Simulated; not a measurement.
# Vibrations at Si_C in C (Fd-3m)

Aim: the vibrational modes that Si_C brings to C (Fd-3m) at charge 0. Model: a cell of 64 host atoms with 1 C taken out and 1 Si put in, relaxed beforehand.

Measured beforehand: IR absorption peak tentatively assigned to substitutional Si: 1338 cm⁻¹, by infrared absorption; sample: as-grown CVD diamond co-doped with Si and N (“Doubly-charged silicon vacancy center, photochromism, and Si-N complexes in co-doped diamond”, 2020, arxiv:2002.01712). The calculation is set beside it at the end.

Method: plane-wave PAW DFT, r2SCAN; finite-displacement force constants among the atoms nearest to a defect, the others at rest.

## Step 1: Set-up

The cell holds 64 atoms: 63 C and 1 Si. Its edges and angles: a = 7.121 Å, b = 7.121 Å, c = 7.121 Å, α = 90.0°, β = 90.0°, γ = 90.0°. It derives from C (space group Fd-3m). Nearest the centre at fractional (0.500, 0.500, 0.500): Si57 at 0.01 Å, C16 at 1.71 Å, C23 at 1.72 Å, C61 at 1.72 Å, C38 at 1.72 Å, C27 at 2.55 Å, C12 at 2.55 Å, C42 at 2.56 Å.

The cell's shortest repeat is 7.1 Å.

## Step 2: Vibrational modes, charge 0

Displacing only the atoms next to the defect is far cheaper than the whole cell and serves for modes that stay there; each atom costs up to six self-consistent solves.

The 17 atoms nearest to the defect's starting centre are displaced in turn, the others stay at rest.

Input file phon.q0/input.yaml:

```yaml
crystal:
  lattice:
    - [7.1205178, 0.0, 0.0]
    - [0.0, 7.1205178, 0.0]
    - [0.0, 0.0, 7.1205178]
  atoms:
    - { symbol: C, position: [0.00064443508, 0.0003360724, -0.00038822869] }
    - { symbol: C, position: [0.00113585038, 0.25007641386, 0.24934912424] }
    - { symbol: C, position: [0.25038233565, 0.00082587238, 0.24935089959] }
    - { symbol: C, position: [0.25038472251, 0.25007392759, 0.00010153289] }
    - { symbol: C, position: [0.12580953708, 0.12550205081, 0.12477766062] }
    - { symbol: C, position: [0.12493875696, 0.37538145565, 0.37465498203] }
    - { symbol: C, position: [0.3756894265, 0.12462816953, 0.3746557279] }
    - { symbol: C, position: [0.37569188505, 0.37537927226, 0.1239036377] }
    - { symbol: C, position: [0.00064484829, 0.0003323289, 0.49961319536] }
    - { symbol: C, position: [0.00015513693, 0.25007585489, 0.74987214943] }
    - { symbol: C, position: [0.2503849481, -0.00015715929, 0.74986878513] }
    - { symbol: C, position: [0.24655833978, 0.24624463304, 0.50149845092] }
    - { symbol: C, position: [0.12335411363, 0.12304013809, 0.62414266832] }
    - { symbol: C, position: [0.12335333423, 0.37580359173, 0.87690455756] }
    - { symbol: C, position: [0.37611342479, 0.12304064856, 0.87690400123] }
    - { symbol: C, position: [0.36130172315, 0.36099056735, 0.63894800443] }
    - { symbol: C, position: [0.00064551984, 0.50033221577, -0.00038728387] }
    - { symbol: C, position: [0.00015526585, 0.75059658459, 0.24935244264] }
    - { symbol: C, position: [0.24656013645, 0.50222277487, 0.24552465432] }
    - { symbol: C, position: [0.25038416934, 0.75059405722, -0.0008816676] }
    - { symbol: C, position: [0.12335226565, 0.6248659316, 0.12232079739] }
    - { symbol: C, position: [0.12335386324, 0.87762824349, 0.37507985495] }
    - { symbol: C, position: [0.36130917993, 0.63966718353, 0.36026795358] }
    - { symbol: C, position: [0.37611141557, 0.87762659959, 0.12231664741] }
    - { symbol: C, position: [0.00064541532, 0.50033683416, 0.49961152015] }
    - { symbol: C, position: [0.00113354832, 0.75059696216, 0.74987135819] }
    - { symbol: C, position: [0.24655862287, 0.49844622216, 0.75369698836] }
    - { symbol: C, position: [0.246561924, 0.75441843492, 0.49771969694] }
    - { symbol: C, position: [0.12494026579, 0.62528999822, 0.62456617896] }
    - { symbol: C, position: [0.12580989004, 0.87517053064, 0.87444565125] }
    - { symbol: C, position: [0.3756913054, 0.62529101046, 0.875318661] }
    - { symbol: C, position: [0.37569263815, 0.87603994365, 0.62456324216] }
    - { symbol: C, position: [0.50064799404, 0.00033471763, -0.00038535827] }
    - { symbol: C, position: [0.50253249439, 0.24624950303, 0.24552327687] }
    - { symbol: C, position: [0.75090524761, -0.00015787698, 0.24935083372] }
    - { symbol: C, position: [0.75090497129, 0.25007408122, -0.00088130377] }
    - { symbol: C, position: [0.62517643956, 0.12304311692, 0.1223197103] }
    - { symbol: C, position: [0.6399890052, 0.36100243132, 0.3602772163] }
    - { symbol: C, position: [0.87793988337, 0.12303916396, 0.37507676999] }
    - { symbol: C, position: [0.87793674803, 0.37580157445, 0.12231697287] }
    - { symbol: C, position: [0.50064351462, 0.00033398876, 0.49960977734] }
    - { symbol: C, position: [0.49875634753, 0.24624712369, 0.75369759219] }
    - { symbol: C, position: [0.75090168684, 0.00082509496, 0.74987156022] }
    - { symbol: C, position: [0.75473691572, 0.2462467611, 0.49772371952] }
    - { symbol: C, position: [0.62560154344, 0.12462880762, 0.62456562183] }
    - { symbol: C, position: [0.62560126049, 0.37538276074, 0.87531336344] }
    - { symbol: C, position: [0.87547771311, 0.12550192326, 0.8744450924] }
    - { symbol: C, position: [0.87635295498, 0.37537905465, 0.62456642013] }
    - { symbol: C, position: [0.50064646194, 0.50033503533, -0.00039097725] }
    - { symbol: C, position: [0.49875277734, 0.75442148228, 0.24551896928] }
    - { symbol: C, position: [0.75473198945, 0.49844952521, 0.24552387223] }
    - { symbol: C, position: [0.75090389084, 0.75059501545, 0.00010089555] }
    - { symbol: C, position: [0.62560101034, 0.62528977197, 0.12390217068] }
    - { symbol: C, position: [0.62559921991, 0.87603902467, 0.37465405823] }
    - { symbol: C, position: [0.87635282362, 0.62529223273, 0.37465569962] }
    - { symbol: C, position: [0.87547850425, 0.87516969466, 0.1247764424] }
    - { symbol: Si, position: [0.5006464059, 0.50033270455, 0.4996177267] }
    - { symbol: C, position: [0.502534144, 0.75442401875, 0.75369875547] }
    - { symbol: C, position: [0.75473492157, 0.50222613683, 0.7536988183] }
    - { symbol: C, position: [0.75473068857, 0.75441776665, 0.50149612548] }
    - { symbol: C, position: [0.63998391684, 0.63967523284, 0.63895329735] }
    - { symbol: C, position: [0.62517549598, 0.87762899744, 0.87690487497] }
    - { symbol: C, position: [0.87793928738, 0.62486868797, 0.87690286734] }
    - { symbol: C, position: [0.87793460582, 0.87762637344, 0.62414346189] }
  host:
    repeats: [2, 2, 2]
    atoms:
      - { symbol: C, position: [0.0, 0.0, 0.0] }
      - { symbol: C, position: [0.0, 0.5, 0.5] }
      # ... 6 more atoms of the perfect host
basis:
  ecutwfc: 500
  xc_grid: 2
hamiltonian:
  xc: r2scan
kpoints:
  mp_grid: { grid: [1, 1, 1] }
scf:
  occupations: { method: fermi_dirac, width: 0.01 }
  max_iter: 100
output: {}
checkpoint:
  read: "../q0.relax_smeared.run"
  write: "../phon.q0.run"
  compress: false
  write_wavefunctions: false
  write_every: 100000
phonons:
  supercell: [1, 1, 1]
  displaced_sites: [11, 15, 18, 22, 26, 27, 33, 37, 41, 43, 49, 50, 56, 57, 58, 59, 60]
```

Run with:

```sh
> dft run input.yaml --threads 4 --pin off --max-ram 8478MiB --backend cpu --events-out ev --progress --plain --runs-dir out
```

Numbers of over 12 decimals in the logs are rounded to 6 here.

Log:

```text
[... repeated set-up lines and file paths are left out, and long positions are rounded to six places ...]
Warning: the atoms were moved onto the symmetric positions of the space group found under crystal.symmetry.tolerance 1.0e-5 (fractional; [...]
Warning: basis.xc_grid 2: finite-displacement phonons take 5 at the least, and a number is run as typed, so the frequencies can be off [figures from the program's tests cut]
Warning: checkpoint.read: the run can stay near the saved state's solution: 59 site(s) moved relative to the saved geometry (max |Δs| = 6.912e-6 fractional); [...]
Engine: dft, aarch64-unknown-linux-gnu
Pseudopotentials: kind: paw
Pseudopotential: C, paw, valence charge 4, recommended cutoff 500 eV (meta_gga), C.paw
Pseudopotential: Si, paw, valence charge 4, recommended cutoff 500 eV (meta_gga), Si.paw
Functional definition: r2SCAN
  parameter k0 = 0.174
  parameter k1 = 0.065
  parameter a1 = 4.9479
  exchange = r2scan_x(k0 = k0, k1 = k1, a1 = a1)
  correlation = r2scan_c
Crystal: 64 atoms, lattice volume = 361.023 Å³
Basis set: ecut = 500 eV, 9093 PW (Γ), exchange–correlation on 108×108×108 points (8 copies of the dense FFT grid, shifted against one another)
Bands: 192, of which v1, the nominal top of the filled ones, is band 128 counted from 1 (127 counted from 0)
Symmetry: 24 space group operations
k-points: 1
Non-local potential: C, projectors of the file, l = 0: 2, l = 1: 2, l = 2: 1
Non-local potential: Si, projectors of the file, l = 0: 2, l = 1: 2, l = 2: 2
PAW form: soft (Blöchl's): semilocal exchange-correlation on the pseudo side does not see the compensation charge
PAW frozen core: C, regenerated for the run's functional (the file was generated under x = pbe(κ = 0.804, μ = 0.219515), c = pbe(β = 0.066725))
PAW frozen core: Si, regenerated for the run's functional (the file was generated under x = pbe(κ = 0.804, μ = 0.219515), c = pbe(β = 0.066725))
PAW one-centre angular grid: C, 302 points (default); XC on 239 of its mesh's 2573 points in the sphere
PAW one-centre angular grid: Si, 302 points (default); XC on 160 Gauss nodes
Initial density: read from a saved state, or passed on in memory by an earlier SCF of this step, an earlier step, the calling program or the single point that the run made first, carried with its atoms to this geometry
Initial wavefunctions: pseudopotential atomic-orbital guess
Functional: x = r2scan, c = r2scan; τ floored in thin density (d = 2e-4 eV/Å³)
iter 1 solved again at ethr=4.29e-8 eV; its pass at ethr=3.10e-3 eV (dr2=1.10e-4 eV) is discarded
SCF iter   1: F=—  HF=-16476.390137 eV  |F-HF|=—  |Δ(HF+E_count)|=         —  Δρ=1.43e-6  dr2=4.97e-9  dr2_τ=3.15e-7  ethr=4.29e-8  ⟨swp⟩=19.0  Hψ=2279  notcnv=0  defer=6
eigensolver tolerance schedule: the retry pair's looser diagonalisation over-reported the residual by 22072.04 of it (diagonalisation noise at 0.44 of the residual, at the tolerance the schedule requests for it); [...]
preconditioner: auto → Resta (q_TF=auto, 2.576 Å⁻¹)  ε∞=4.0  [insulator: Δε(μ)=4.397 eV  Ē_g=18.125 eV  σ=0.010 eV  W_gap=1.00  n_scr=92 (ndim 8)  ℏωp=31.3 eV  f_vac=0.000  D(μ)=0.00/eV (n_scr^D=0)  ε∞_Penn≈4.0]
SCF iter   2: F=—  HF=-16476.390112 eV  |F-HF|=—  |Δ(HF+E_count)|=   2.49e-5  Δρ=8.56e-7  dr2=1.86e-9  dr2_τ=1.83e-10  ethr=1.94e-12  ⟨swp⟩=4.0  Hψ=537  notcnv=0  defer=3
SCF iter   3: F=—  HF=-16476.390112 eV  |F-HF|=—  |Δ(HF+E_count)|=  6.66e-10  Δρ=3.10e-7  dr2=2.52e-10  dr2_τ=4.10e-11  ethr=1.00e-12  ⟨swp⟩=2.0  Hψ=224  notcnv=0  defer=3
SCF iter   4: F=-16476.390112 eV  HF=-16476.390112 eV  |F-HF|=1.46e-11  |Δ(HF+E_count)|=  1.24e-10  Δρ=1.03e-7  dr2=2.93e-11  dr2_τ=5.26e-12  ethr=1.00e-12  ⟨swp⟩=27.0  Hψ=1121  notcnv=0
SCF 1 converged in 4 iterations: F = -16476.390112 eV  dr2 = 2.93e-11
[...]
SCF 2 converged in 2 iterations: F = -16476.390112 eV  dr2 = 6.21e-12
Symmetry: 2 space group operations
[...]
SCF 3 converged in 7 iterations: F = -16476.389956 eV  dr2 = 3.73e-12
[...]
SCF 4 converged in 4 iterations: F = -16476.389956 eV  dr2 = 7.51e-13
Symmetry: 6 space group operations
[...]
SCF 5 converged in 7 iterations: F = -16476.389945 eV  dr2 = 3.25e-12
[...]
SCF 6 converged in 4 iterations: F = -16476.389946 eV  dr2 = 7.96e-13
Symmetry: 1 space group operations
[...]
SCF 7 converged in 7 iterations: F = -16476.389962 eV  dr2 = 1.06e-12
[...]
SCF 8 converged in 4 iterations: F = -16476.389962 eV  dr2 = 6.81e-13
[...]
SCF 9 converged in 7 iterations: F = -16476.389965 eV  dr2 = 2.44e-12
[...]
SCF 10 converged in 4 iterations: F = -16476.389970 eV  dr2 = 1.63e-12
SCF converged after 2 iterations
Free energy (F): -16476.390112 eV
Harris-Foulkes:  -16476.390112 eV  (|F-HF|=7.28e-12)
Internal energy: -16476.390112 eV  (E = F + TS)
E sigma→0 (E₀):  -16476.390112 eV
Fermi energy:    15.968023 eV
--- Per-component energies (eV) ---
  E_band       = 1063.299339
  E_kinetic    = 5926.558925
  E_local      = -3890.140527  (includes V_loc(G=0)·N_el)
  E_nonlocal   = 1690.220060
  E_hartree    = 893.017546
  E_xc         = -3088.051024
  E_vxc        = -4246.057842  (∫ρ·V_xc dr)
  E_paw        = -6872.973135  (= ΣΔE_a)
  E_vpaw       = -426.600443  (= ΣTr[D̂ρ^β])
  E_aug_tail   = 0.000276  (compensation charges beyond the density's cutoff)
  E_vtau       = 223.283836  (kinetic-family band-sum trace: ∫τ·v_τ [+ j·A + Jᵃ·Aᵃ] dr)
  E_ewald      = -11133.385056
  E_core_change = -1.637178  (= ΣΔE_core)
  E_smearing   = -0.000000  (= −TS)
  E_closure    = -0.000000  (closes the sum)
  Σ components = -16476.390112   (vs F -16476.390112, Δ=0.00e0)
--- Forces (eV/Å), atoms counted from 1 ---
  atom   1  C      0.00000000    -0.00000000     0.00000000
  atom   2  C      0.00162223    -0.00082754    -0.00082754
  [... 9 atoms left out ...]
  atom  12  C     -0.00001360    -0.00001360    -0.00092804
  [... 3 atoms left out ...]
  atom  16  C     -0.00008005    -0.00008005     0.00008005
  [... 2 atoms left out ...]
  atom  19  C     -0.00001360    -0.00092804    -0.00001360
  [... 3 atoms left out ...]
  atom  23  C     -0.00008005     0.00008005    -0.00008005
  [... 3 atoms left out ...]
  atom  27  C     -0.00001360     0.00092804     0.00001360
  atom  28  C     -0.00001360     0.00001360     0.00092804
  [... 9 atoms left out ...]
  atom  38  C      0.00008005    -0.00008005    -0.00008005
  [... 3 atoms left out ...]
  atom  42  C      0.00092804    -0.00001360     0.00001360
  [... 14 atoms left out ...]
  atom  57  Si    -0.00000000    -0.00000000    -0.00000000
  [... 3 atoms left out ...]
  atom  61  C      0.00008005     0.00008005     0.00008005
  [... 3 atoms left out ...]
  max |Σ_I F_I| component: 3.04e-18 eV/Å
--- Band table (eV) ---
  k-point 0: bands = ["-9.1588", "-6.8526", "-6.8526", "-6.8019", [... 184 left out ...] "24.8047", "24.8047", "25.0475", "25.0522"]
--- Phonons: 8 displaced members + reference (amplitude 0.0025 Å, Σ member SCF iterations 44) ---
  symmetry images taken by strict's conditions (phonons.symmetry_images: auto; settled by no image being taken that strict refuses)
  force constants formed among 17 of 64 sites (C 11, C 15, C 18, C 22, C 26, C 27, C 33, C 37, C 41, C 43, C 49, C 50, Si 56, C 57, C 58, C 59, C 60); the other 47 at rest. The modes move the named sites alone.
  the frequencies, the zero-point energy and the sums are of the block with the acoustic sum rule laid on its rows. Row sums over every site: 2.8e-2 eV/Å² at the most
  transpose residual: 2.0e-4 eV/Å²
  largest component of a force at the reference: 9.3e-4 eV/Å on a named site, 2.7e-3 eV/Å on a site at rest
  frequencies among the named sites at Γ of the cell (cm⁻¹): 474.94 474.94 474.94 669.61 669.61 669.61 737.18 737.18 737.18 742.40 742.40 948.98 958.50 958.50 958.50 972.78 972.78 972.78 973.11 973.11 973.11 993.40 993.40 1006.22 1049.82 1049.82 1049.82 [...]
  unstable modes among the named sites: 0
  frequencies as built, with no sum rule (cm⁻¹): 475.26 475.26 475.26 669.81 669.81 669.81 737.36 737.36 737.36 742.58 742.58 948.69 958.24 958.24 958.24 972.90 972.90 972.90 973.20 973.20 973.20 993.50 993.50 1006.39 1049.66 1049.66 1049.66 1056.83 1056.83 [...]
  zero-point energy: 3.168886 eV/cell   skipped modes (ω ≤ 0): 0
  not written: the harmonic force-constant file, the file of eigenvectors (these modes' are written with the force constants), the density of states and the dispersion, which are of every site
```

Elapsed: 39 s, on 4 threads of Arm Neoverse V2, shared host; peak memory 0.64 GiB.

In the SCF lines HF is the Harris–Foulkes energy and dr2 the Hartree energy of the density residual, in eV; the loop may stop once dr2 is under the threshold and the program's other checks hold. Hψ counts applications of the Hamiltonian.

Frequencies (cm⁻¹): 475, 475, 475, 670, 670, 670, 737, 737, 737, 742, 742, 949, 958, 958, 958, 973, 973, 973, 973, 973, 973, 993, 993, 1006, 1050, 1050, 1050, 1057, 1057, 1065, 1065, 1065, 1071, 1071, 1071, 1092, 1107, 1107, 1107, 1234, 1234, 1234, 1257, 1257, 1259, 1259, 1259, 1299, 1318, 1318, 1318.

The highest modes, neighbours within 0.3 cm⁻¹ together, with the atoms that hold the largest share of the mass-weighted motion:

```tsv
mode (cm⁻¹)	modes	mostly on	share
1318	3	4 C atoms	0.72
1299	1	16 C atoms	1.00
1259	3	16 C atoms	1.00
1257	2	16 C atoms	1.00
1234	3	16 C atoms	1.00
```

Displacements in the mode at 1318 cm⁻¹ (one member of the set), the longest set to 1:

```tsv
atom	x	y	z
C38	0.57	-0.56	-0.60
C23	0.42	-0.41	0.47
Si57	-0.21	0.25	0.06
C51	-0.19	0.08	0.19
C34	-0.08	0.18	0.19
C44	-0.18	0.18	0.10
C61	-0.16	-0.08	-0.11
C19	-0.14	0.05	-0.15
```

The same force constants with one atom's mass changed (harmonic; one of equivalent atoms and modes; a selection: the three modes with most weight on each atom were tried, and rows pass where the shift fits the atom's share).

```tsv
atom	mass (u)	new mass (u)	mode (cm⁻¹)	with the new mass (cm⁻¹)	old over new
C16	12.011	13.003	670	663	1.010
C16	12.011	14.003	670	655	1.022
Si57	28.085	29.974	475	464	1.024
```

## Step 3: Outcome

- atoms displaced: 17
- highest modes: 1318 (3 modes), 1299, 1259 (3 modes), 1257 (2 modes) cm⁻¹
- highest mode lies on: 4 C atoms, share 0.72
- frequencies (r2SCAN), computed and measured: 1318 and 1338 cm⁻¹

What this shows: The highest mode among the displaced atoms lies at 1318 cm⁻¹, with a share of 0.72 on 4 C atoms. In the relaxed cell the nearest neighbours of C61 are C58 at 1.51 Å, C59 at 1.51 Å and C60 at 1.51 Å. The host's own highest mode isn't part of this session. A mode that lies inside the host's spectrum is discrete here only because the far atoms are held, so locality is settled only for modes far above it, such as stretches of hydrogen. Against the measured 1338 cm⁻¹ (arxiv:2002.01712), the nearest computed mode is 1318 cm⁻¹: 20 cm⁻¹ too low (1 %). The measured line is paired with the nearest computed mode by frequency alone. Limits: harmonic modes at zero temperature, the far atoms held, one cell of 64 atoms sampled at the zone centre, and r2SCAN's own bond lengths, which move frequencies by a few per cent. The run warns that the grid of the exchange–correlation energy is coarse for finite displacements.

[Logs are printed without paths, hosts, clocks, repeated set-up lines and the standing remarks that a program may print on its own settings, such as how far it seeks lower states.]

[Hosts, paths, dates, database ids (printed as entryN), source tags and the programs' standing remarks are cut or masked in the printed files.]

[For some hosts the program warned that the k-mesh of the response run may be too coarse for force constants and the static dielectric constant; such warnings are not shown here.]
